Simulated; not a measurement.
**CdGa2Se4 (I-4): converging the G0W0 gap**

How do accuracy and time trade against each other in G0W0 on CdGa2Se4 (I-4)?

Main program and level: unnamed code; G0W0 on LDA, plane waves, PAW; PAW set soft_1.

## Step 1: The starting structure

Symmetry: I-4, No. 82, tetragonal system. The conventional cell has a = 5.743 Å, b = 5.743 Å, c = 10.730 Å, α = 90.00°, β = 90.00°, γ = 90.00°. Nearest to Cd lie 4 Se at 2.62 Å. Ga has 4 Se at 2.41 Å nearest. Nearest to Se lie 2 Ga at 2.41 Å and 1 Cd at 2.62 Å. Farther neighbours and most contacts between anions are not listed.

Geometry: measured cell, ions relaxed with LDA. The runs that relaxed it are not among those shown.

## Step 2: 159 empty bands, screening to 54 eV

Now the one-shot GW correction: screening in the RPA, then the self-energy of the levels asked for. This step takes PAW set soft_1 files.

input.yaml reads:

```yaml
crystal:
  lattice:
    - [-2.8715, 2.8715, 5.365]
    - [2.8715, -2.8715, 5.365]
    - [2.8715, 2.8715, -5.365]
  atoms:
    - { symbol: Cd, position: [0.0, 0.0, 0.0] }
    - { symbol: Ga, position: [0.75, 0.25, 0.5] }
    - { symbol: Ga, position: [0.5, 0.5, 0.0] }
    - { symbol: Se, position: [0.3968223944, 0.4127217193, 0.5321185268] }
    - { symbol: Se, position: [0.5872782807, 0.1193968075, -0.0158993249] }
    - { symbol: Se, position: [0.8806031925, 0.8647038676, 0.4678814732] }
    - { symbol: Se, position: [0.1352961324, 0.6031776056, 1.0158993249] }
kpoints:
  mp_grid: { grid: [4, 4, 4] }
hamiltonian:
  xc: lda
  pseudopotentials: { kind: paw, paw: { folder: soft_1 }, xc_functional: pbe }
scf:
  occupations: { method: fixed }
gw:
  n_empty_bands: 159
  ecut_chi: 54
  qp_bands: [v2, c2]
  qp_kpoints: band_edges
  screening: { model: contour_deformation }
```

Started as:

```bash
$ dft run input.yaml --threads 24 --pin off --max-ram 82944MiB --backend cuda --events-out ev --progress --plain --runs-dir out --devices 1 --max-vram 78GiB
```

Numbers of over 12 decimals in the logs are rounded to 6 here.

What it wrote:

```text
GPUs: using 1 of 1 available (devices: 1).
Engine: dft, aarch64-unknown-linux-gnu
Pseudopotentials: kind: paw
Pseudopotential: Cd, paw, valence charge 20, recommended cutoff 420 eV (normal), soft_1/Cd.paw
Pseudopotential: Ga, paw, valence charge 13, recommended cutoff 420 eV (normal), soft_1/Ga.paw
Pseudopotential: Se, paw, valence charge 16, recommended cutoff 420 eV (normal), soft_1/Se.paw
Functional definition: SPW92
  exchange = slater_x
  correlation = pw_c
[...]
Crystal: 7 atoms, lattice volume = 176.949 Å³
Basis set: ecut = 420 eV, 3457 PW (Γ)
Bands: 66, of which v1, the nominal top of the filled ones, is band 55 counted from 1 (54 counted from 0)
Symmetry: 4 space group operations
Space group: I-4 (ITA 82), of the structure as read, at distance tolerance 5.6e-5 Å
k-points: 14 of 64 (time reversal used)
Non-local potential: Cd, projectors of the file, l = 0: 3, l = 1: 2, l = 2: 2, l = 3: 1
Non-local potential: Ga, projectors of the file, l = 0: 2, l = 1: 2, l = 2: 3, l = 3: 1
Non-local potential: Se, projectors of the file, l = 0: 2, l = 1: 2, l = 2: 3, l = 3: 1
PAW form: soft (Blöchl's): semilocal exchange-correlation on the pseudo side does not see the compensation charge
PAW frozen core: Cd, regenerated for the run's functional, and the local potential with it (the file was generated under x = pbe(κ = 0.804, μ = 0.219515), c = pbe(β = 0.066725))
PAW frozen core: Ga, regenerated for the run's functional, and the local potential with it (the file was generated under x = pbe(κ = 0.804, μ = 0.219515), c = pbe(β = 0.066725))
PAW frozen core: Se, regenerated for the run's functional, and the local potential with it (the file was generated under x = pbe(κ = 0.804, μ = 0.219515), c = pbe(β = 0.066725))
PAW one-centre angular grid: Cd, 590 points (default); XC on 64 Gauss nodes
PAW one-centre angular grid: Ga, 590 points (default); XC on 64 Gauss nodes
PAW one-centre angular grid: Se, 590 points (default); XC on 64 Gauss nodes
Initial density: superposition of atomic densities (chi_scale 0.1, normalization cell, long waves kept (reshape's long-wave potential 0.03 eV rms))
Initial wavefunctions: pseudopotential atomic-orbital guess
[...]
Functional: x = slater, c = lda
SCF iter   1: F=—  HF=-37070.924277 eV  |F-HF|=—  |Δ(HF+E_count)|=         —  Δρ=5.37e-2  dr2=5.23e0  ethr=3.10e-3  ⟨swp⟩=4.9  Hψ=2721  notcnv=0  defer=121
preconditioner: auto → Resta (q_TF=auto, 2.520 Å⁻¹)  ε∞=3.3  [insulator: Δε(μ)=1.062 eV  Ē_g=14.433 eV  n_scr=60 (ndim 8)  ℏωp=22.0 eV  f_vac=0.048  ε∞_Penn≈3.3]
SCF iter   2: F=—  HF=-37069.281261 eV  |F-HF|=—  |Δ(HF+E_count)|=    1.64e0  Δρ=2.11e-2  dr2=6.06e-1  ethr=3.10e-3  ⟨swp⟩=2.9  Hψ=1925  notcnv=0  defer=121
SCF iter   3: F=—  HF=-37069.013174 eV  |F-HF|=—  |Δ(HF+E_count)|=   2.68e-1  Δρ=8.61e-3  dr2=1.01e-1  ethr=5.51e-4  ⟨swp⟩=2.1  Hψ=1328  notcnv=0  defer=120
SCF iter   4: F=—  HF=-37068.980268 eV  |F-HF|=—  |Δ(HF+E_count)|=   3.29e-2  Δρ=2.12e-3  dr2=7.83e-3  ethr=9.16e-5  ⟨swp⟩=2.6  Hψ=1502  notcnv=0  defer=126
SCF iter   5: F=—  HF=-37068.978670 eV  |F-HF|=—  |Δ(HF+E_count)|=   1.60e-3  Δρ=8.31e-4  dr2=1.55e-3  ethr=7.12e-6  ⟨swp⟩=2.1  Hψ=1366  notcnv=0  defer=126
SCF iter   6: F=—  HF=-37068.978855 eV  |F-HF|=—  |Δ(HF+E_count)|=   1.85e-4  Δρ=2.53e-4  dr2=1.53e-4  ethr=1.41e-6  ⟨swp⟩=2.0  Hψ=1324  notcnv=0  defer=126
SCF iter   7: F=—  HF=-37068.978873 eV  |F-HF|=—  |Δ(HF+E_count)|=   1.86e-5  Δρ=5.57e-5  dr2=7.00e-6  ethr=1.39e-7  ⟨swp⟩=2.4  Hψ=1602  notcnv=0  defer=71
SCF iter   8: F=—  HF=-37068.978879 eV  |F-HF|=—  |Δ(HF+E_count)|=   5.41e-6  Δρ=1.87e-5  dr2=5.76e-7  ethr=6.37e-9  ⟨swp⟩=2.0  Hψ=1586  notcnv=0  defer=62
SCF iter   9: F=-37068.978878 eV  HF=-37068.978878 eV  |F-HF|=2.37e-8  |Δ(HF+E_count)|=   3.99e-7  Δρ=5.68e-6  dr2=5.96e-8  ethr=9.09e-11  ⟨swp⟩=10.9  Hψ=4193  notcnv=0
SCF 1 converged in 9 iterations: F = -37068.978878 eV  dr2 = 5.96e-8
  greatest PAW one-centre occupation: 1.001 electrons in one spin orbital (limit 2), on the Cd atom at site 0 (counted from 0), in its partial waves of l = 0
[...]
NSCF: frozen V_eff on 14 k-points
[...]
SCF converged after 9 iterations
[...]
gw.qp_kpoints: band_edges: 12 of 14 stored k-points solved, in 1 pass; an edge of the gap read off the rows below is read off those points alone
    valence top: of the k-points left out ik 8 came nearest to being solved in a further pass, in band 55 (counted from 1, as in the quasiparticle table): it holds the edge there only if its correction is more favourable than any solved in that band by at least 0.599 eV; those differ by 0.125 eV
    conduction bottom: of the k-points left out ik 8 came nearest to being solved in a further pass, in band 56 (counted from 1, as in the quasiparticle table): it holds the edge there only if its correction is more favourable than any solved in that band by at least 1.222 eV; those differ by 0.231 eV
    ik  band        ε_KS         Σx   Σc(E_QP)       V_xc       Z   E_QP_lin       E_QP  E_QP is
     0    54      6.4454   -18.6499     1.9932   -16.6224  0.7621     6.4110     6.4110  root
     0    55      6.4454   -18.6499     1.9932   -16.6224  0.7621     6.4110     6.4110  root
     0    56      7.7320   -10.3393    -3.1075   -14.4087  0.7879     8.7177     8.6938  root
     0    57      9.3194    -8.9819    -3.5704   -13.4376  0.7801    10.2266    10.2047  root
     1    54      5.7909   -17.2540     2.2392   -14.8693  0.7494     5.6449     5.6454  root
     1    55      6.2771   -18.3631     2.0969   -16.2001  0.7584     6.2109     6.2110  root
     1    56      9.2225   -11.0927    -3.4037   -15.5410  0.7724    10.3046    10.2670  root
     1    57      9.4475    -8.3706    -3.6151   -12.7982  0.7833    10.2774    10.2600  root
     2    54      5.9996   -17.9045     2.1798   -15.6407  0.7550     5.9155     5.9157  root
     2    55      6.0807   -17.9226     2.2192   -15.6168  0.7530     5.9939     5.9941  root
     2    56      8.4506    -9.8605    -3.4003   -14.2242  0.7859     9.4397     9.4139  root
     2    57      8.8015    -9.8527    -3.3627   -14.1780  0.7807     9.7909     9.7642  root
     3    54      6.0241   -18.0811     2.0895   -15.9148  0.7575     5.9472     5.9474  root
     3    55      6.2782   -18.0503     2.0637   -15.9148  0.7582     6.2063     6.2064  root
     3    56      9.0072   -11.2397    -3.2462   -15.4955  0.7759    10.0486    10.0168  root
     3    57      9.7900    -9.4997    -3.6960   -14.1440  0.7737    10.7672    10.7382  root
     4    54      5.7209   -17.8175     2.3070   -15.3859  0.7506     5.5959     5.5962  root
     4    55      6.0480   -17.7221     2.2095   -15.4064  0.7529     5.9415     5.9418  root
     4    56      9.1972   -10.5787    -3.4449   -15.0395  0.7755    10.2466    10.2131  root
     4    57      9.4828   -10.3185    -3.6082   -14.9565  0.7739    10.5494    10.5126  root
     5    54      5.8439   -17.8467     2.2507   -15.4850  0.7522     5.7326     5.7329  root
     5    55      6.0556   -17.8462     2.1993   -15.5469  0.7538     5.9555     5.9558  root
     5    56      9.1870   -10.5476    -3.4443   -15.0095  0.7757    10.2383    10.2045  root
     5    57      9.4379   -10.2499    -3.5624   -14.8158  0.7744    10.4747    10.4414  root
[...]
11    54      5.7643   -17.9543     2.2307   -15.6256  0.7539     5.6662     5.6665  root
    11    55      6.1407   -17.8604     2.2210   -15.5336  0.7534     6.0346     6.0349  root
    11    56      9.4852   -10.3910    -3.6091   -15.0364  0.7717    10.5592    10.5214  root
    11    57      9.9830   -10.1691    -3.8636   -15.1025  0.7678    11.0990    11.0528  root
    13    54      5.5936   -17.4297     2.3999   -14.8700  0.7463     5.4332     5.4338  root
    13    55      5.5936   -17.4297     2.3999   -14.8700  0.7463     5.4332     5.4338  root
    13    56      8.9140    -9.1314    -3.4660   -13.4625  0.7833     9.7987     9.7791  root
    13    57      9.0677    -9.6145    -3.4804   -14.0394  0.7791    10.0383    10.0122  root
```

Wall time 8.5 s (1 × NVIDIA GB200 (shared by 2 runs) with 24 threads of Arm Neoverse V2, shared host); peak memory 1.5 GiB; 29 s of CPU time.

This step gave:

```yaml
bands_summed: 214
rpa_eps_infinity_on_this_mesh_eigenvalues: 8.057, 8.369, 8.369
plane_waves_in_the_screening_matrix: 155
q_points_in_the_mesh: 64
g0w0_gap_on_the_mesh: 2.283 eV
k_of_the_valence_top: 0, 0, 0
k_of_the_conduction_bottom: 0, 0, 0
starting_gap_on_the_mesh: 1.287 eV
z_at_the_valence_top: 0.7621
z_at_the_conduction_bottom: 0.7879
least_direct_g0w0_gap_on_the_computed_points: 2.283 eV
```

The gap on the mesh goes from 1.29 eV to 2.28 eV, a correction of +1.00 eV. Between the two edge states, bare exchange in place of the xc potential would open the gap by 6.10 eV, and correlation takes back 5.10 eV.

## Step 3: 450 empty bands, screening to 108 eV

Another rung: the empty bands reach about as high as the screening cutoff, so the two stay in balance.

Changes to input.yaml since step 2:

```diff
@@ -21,4 +21,4 @@
 gw:
-  n_empty_bands: 159
-  ecut_chi: 54
+  n_empty_bands: 450
+  ecut_chi: 108
   qp_bands: [v2, c2]
```

What it wrote:

```text
GPUs: using 1 of 1 available (devices: 1).
[...]
Crystal: 7 atoms, lattice volume = 176.949 Å³
Basis set: ecut = 420 eV, 3457 PW (Γ)
Bands: 66, of which v1, the nominal top of the filled ones, is band 55 counted from 1 (54 counted from 0)
Symmetry: 4 space group operations
[...]
k-points: 14 of 64 (time reversal used)
[...]
SCF iter   1: F=—  HF=-37070.924277 eV  |F-HF|=—  |Δ(HF+E_count)|=         —  Δρ=5.37e-2  dr2=5.23e0  ethr=3.10e-3  ⟨swp⟩=4.9  Hψ=2721  notcnv=0  defer=121
[...]
SCF iter   9: F=-37068.978878 eV  HF=-37068.978878 eV  |F-HF|=2.37e-8  |Δ(HF+E_count)|=   3.99e-7  Δρ=5.68e-6  dr2=5.96e-8  ethr=9.09e-11  ⟨swp⟩=10.9  Hψ=4193  notcnv=0
SCF 1 converged in 9 iterations: F = -37068.978878 eV  dr2 = 5.96e-8
[...]
NSCF: frozen V_eff on 14 k-points
[...]
SCF converged after 9 iterations
[...]
0    54      6.4454   -18.6499     1.6205   -16.6224  0.7576     6.0348     6.0383  root
     0    55      6.4454   -18.6499     1.6205   -16.6224  0.7576     6.0348     6.0383  root
     0    56      7.7320   -10.3393    -3.4168   -14.4087  0.7858     8.3925     8.3845  root
     0    57      9.3194    -8.9819    -3.8564   -13.4376  0.7780     9.9267     9.9186  root
     1    54      5.7909   -17.2540     1.9166   -14.8693  0.7458     5.3170     5.3228  root
     1    55      6.2771   -18.3631     1.7324   -16.2001  0.7541     5.8424     5.8465  root
     1    56      9.2225   -11.0927    -3.7605   -15.5410  0.7694     9.9214     9.9103  root
     1    57      9.4475    -8.3706    -3.8763   -12.7982  0.7818    10.0055     9.9988  root
[...]
13    54      5.5936   -17.4297     2.0726   -14.8700  0.7428     5.0999     5.1065  root
    13    55      5.5936   -17.4297     2.0726   -14.8700  0.7428     5.0999     5.1065  root
    13    56      8.9140    -9.1314    -3.7452   -13.4625  0.7815     9.5071     9.4998  root
    13    57      9.0677    -9.6145    -3.7858   -14.0394  0.7769     9.7159     9.7067  root
```

The job ended after 26 s (1 × NVIDIA GB200 (shared by 2 runs) with 24 threads; peak memory 2.3 GiB; 78 s of CPU time).

This step gave:

```
bands summed                                 : 505
RPA ε∞ on this mesh (eigenvalues)            : 7.954, 8.292, 8.292
plane waves in the screening matrix          : 437
q-points in the mesh                         : 64
G0W0 gap on the mesh                         : 2.346 eV
k of the valence top                         : 0, 0, 0
k of the conduction bottom                   : 0, 0, 0
starting gap on the mesh                     : 1.287 eV
Z at the valence top                         : 0.7576
Z at the conduction bottom                   : 0.7858
least direct G0W0 gap on the computed points : 2.346 eV
```

Against the run with 4×4×4 mesh, 159 empty bands, screening to 54 eV, PAW set soft_1 files, the gap moves by +0.06 eV.

## Step 4: 970 empty bands, screening to 180 eV

Changes to input.yaml since step 3:

```diff
@@ -21,4 +21,4 @@
 gw:
-  n_empty_bands: 450
-  ecut_chi: 108
+  n_empty_bands: 970
+  ecut_chi: 180.0
   qp_bands: [v2, c2]
```

What it wrote:

```text
GPUs: using 1 of 1 available (devices: 1).
[...]
Crystal: 7 atoms, lattice volume = 176.949 Å³
Basis set: ecut = 420 eV, 3457 PW (Γ)
Bands: 66, of which v1, the nominal top of the filled ones, is band 55 counted from 1 (54 counted from 0)
Symmetry: 4 space group operations
[...]
k-points: 14 of 64 (time reversal used)
[...]
1    56      9.2225   -11.0927    -3.9454   -15.5410  0.7690     9.7307     9.7253  root
     1    57      9.4475    -8.3706    -3.9925   -12.7982  0.7816     9.8865     9.8826  root
[...]
13    54      5.5936   -17.4297     1.9208   -14.8700  0.7423     4.9426     4.9547  root
    13    55      5.5936   -17.4297     1.9208   -14.8700  0.7423     4.9426     4.9547  root
    13    56      8.9140    -9.1314    -3.8698   -13.4625  0.7813     9.3794     9.3752  root
    13    57      9.0677    -9.6145    -3.9279   -14.0394  0.7767     9.5698     9.5647  root
[key lines of the parts left out:]
SCF converged after 9 iterations
```

The job ended after 1.9 min (1 × NVIDIA GB200 (shared by 2 runs) with 24 threads; peak memory 4.6 GiB; 4.4 min of CPU time).

Numbers from this step:

```yaml
bands_summed: 1025
rpa_eps_infinity_on_this_mesh_eigenvalues: 7.954, 8.291, 8.291
plane_waves_in_the_screening_matrix: 975
g0w0_gap_on_the_mesh: 2.353 eV
k_of_the_valence_top: 0, 0, 0
k_of_the_conduction_bottom: 0, 0, 0
starting_gap_on_the_mesh: 1.287 eV
least_direct_g0w0_gap_on_the_computed_points: 2.353 eV
```

Against the run with 4×4×4 mesh, 450 empty bands, screening to 108 eV, PAW set soft_1 files, the gap moves by +0.006 eV.

## Step 5: Changing the frequency model: 4×4×4 mesh, 450 empty bands, screening to 108 eV, plasmon pole, PAW set soft_1 files

A plasmon pole stands in for the full frequency dependence of the screening; this run shows what that costs in accuracy. Bands and cutoff differ from the step before, so it is read against an earlier run that matches them.

Changes to input.yaml since step 4:

```diff
@@ -21,6 +21,6 @@
 gw:
-  n_empty_bands: 970
-  ecut_chi: 180.0
+  n_empty_bands: 450
+  ecut_chi: 108
   qp_bands: [v2, c2]
   qp_kpoints: band_edges
-  screening: { model: contour_deformation }
+  screening: { model: godby_needs }
```

What it wrote:

```text
GPUs: using 1 of 1 available (devices: 1).
[...]
Crystal: 7 atoms, lattice volume = 176.949 Å³
Basis set: ecut = 420 eV, 3457 PW (Γ)
Bands: 66, of which v1, the nominal top of the filled ones, is band 55 counted from 1 (54 counted from 0)
Symmetry: 4 space group operations
[...]
k-points: 14 of 64 (time reversal used)
[...]
1    56      9.2225   -11.0927    -3.6967   -15.5410  0.7999     9.9772     9.9741  root
     1    57      9.4475    -8.3706    -3.8648   -12.7982  0.8103    10.0122    10.0103  root
[...]
13    54      5.5936   -17.4297     2.0288   -14.8700  0.7858     5.0608     5.0627  root
    13    55      5.5936   -17.4297     2.0288   -14.8700  0.7858     5.0608     5.0627  root
    13    56      8.9140    -9.1314    -3.7299   -13.4625  0.8089     9.5172     9.5152  root
    13    57      9.0677    -9.6145    -3.7529   -14.0394  0.8056     9.7423     9.7397  root
[key lines of the parts left out:]
SCF converged after 9 iterations
```

Elapsed: 17 s, on 1 × NVIDIA GB200 (shared by 2 runs) with 24 threads; peak memory 3.1 GiB.

Numbers from this step:

```
bands summed                                 : 505
plasmon-pole fit frequency                   : 29.28 eV
RPA ε∞ on this mesh (eigenvalues)            : 7.954, 8.292, 8.292
plane waves in the screening matrix          : 437
G0W0 gap on the mesh                         : 2.386 eV
k of the valence top                         : 0, 0, 0
k of the conduction bottom                   : 0, 0, 0
starting gap on the mesh                     : 1.287 eV
least direct G0W0 gap on the computed points : 2.386 eV
```

Against the run with 4×4×4 mesh, 450 empty bands, screening to 108 eV, PAW set soft_1 files, the gap moves by +0.04 eV.

## Step 6: The runs together

Times are wall times on 1 × NVIDIA GB200 (shared by 2 runs) with 24 threads of Arm Neoverse V2, shared host, good to a factor of about two.

| mesh | files | frequency | bands summed | cutoff (eV) | start (eV) | G0W0 (eV) | time | host memory (GiB) |
| --- | --- | --- | --- | --- | --- | --- | --- | --- |
| 4×4×4 | PAW set soft_1 | contour deformation | 214 | 54 | 1.287 | 2.283 | 8.5 s | 1.5 |
| 4×4×4 | PAW set soft_1 | contour deformation | 505 | 108 | 1.287 | 2.346 | 26 s | 2.3 |
| 4×4×4 | PAW set soft_1 | contour deformation | 1025 | 180 | 1.287 | 2.353 | 1.9 min | 4.6 |
| 4×4×4 | PAW set soft_1 | plasmon pole | 505 | 108 | 1.287 | 2.386 | 17 s | 3.1 |

How the two edges are built up, in eV (the quasiparticle level is the starting level plus Σx plus Σc less Vxc):

| run | edge | start | Σx | Σc | Vxc | Z | QP |
| --- | --- | --- | --- | --- | --- | --- | --- |
| 214 bands | valence top | 6.45 | -18.65 | 1.99 | -16.62 | 0.76 | 6.41 |
| 214 bands | conduction bottom | 7.73 | -10.34 | -3.11 | -14.41 | 0.79 | 8.69 |
| 505 bands | valence top | 6.45 | -18.65 | 1.62 | -16.62 | 0.76 | 6.04 |
| 505 bands | conduction bottom | 7.73 | -10.34 | -3.42 | -14.41 | 0.79 | 8.38 |
| 1025 bands | valence top | 6.45 | -18.65 | 1.44 | -16.62 | 0.76 | 5.86 |
| 1025 bands | conduction bottom | 7.73 | -10.34 | -3.59 | -14.41 | 0.79 | 8.21 |

## Step 7: What came out

```yaml
214_bands_54_ev: 2.283 eV
505_bands_108_ev: 2.346 eV
1025_bands_180_ev: 2.353 eV
estimated_limit_in_bands_and_cutoff: 2.36 eV
mesh_and_start: 4×4×4, LDA
```

What this shows: A line in one over the bands through the two highest rungs gives 2.36 eV, +0.01 eV from the top rung; the pair below gives 2.39 eV, so the series converges faster than that law. The rungs stand 0.08 eV (214 bands), 0.01 eV (505 bands) and 0.01 eV (1025 bands) from it. From 214 to 1025 bands the gap moves by +0.07 eV while the time grows 14-fold. Σc changes by −0.55 eV at the valence top and −0.48 eV at the conduction bottom, so the levels themselves move more than the gap between them. The plasmon-pole model gives +0.04 eV against contour deformation, 4 % of the correction. The cheapest rung within 0.1 eV of this estimate is that with 214 bands (8.5 s). The many-body steps are scalar-relativistic: spin-orbit coupling is not in them.

[Paths, hosts, dates, memory and timing lines, banners, echoed tables and standing remarks are left out of the program output.]

[Logs are printed without paths, hosts, clocks, repeated set-up lines and the standing remarks that a program may print on its own settings, such as how far it seeks lower states.]

[Runs of the session that timed out or met a known fault of the program may be left out.]

[Cells called generated may have been cut or substituted from an entry of the Crystallography Open Database or the Materials Project.]

[Hosts, paths, dates, database ids (printed as entryN), source tags and the programs' standing remarks are cut or masked in the printed files.]
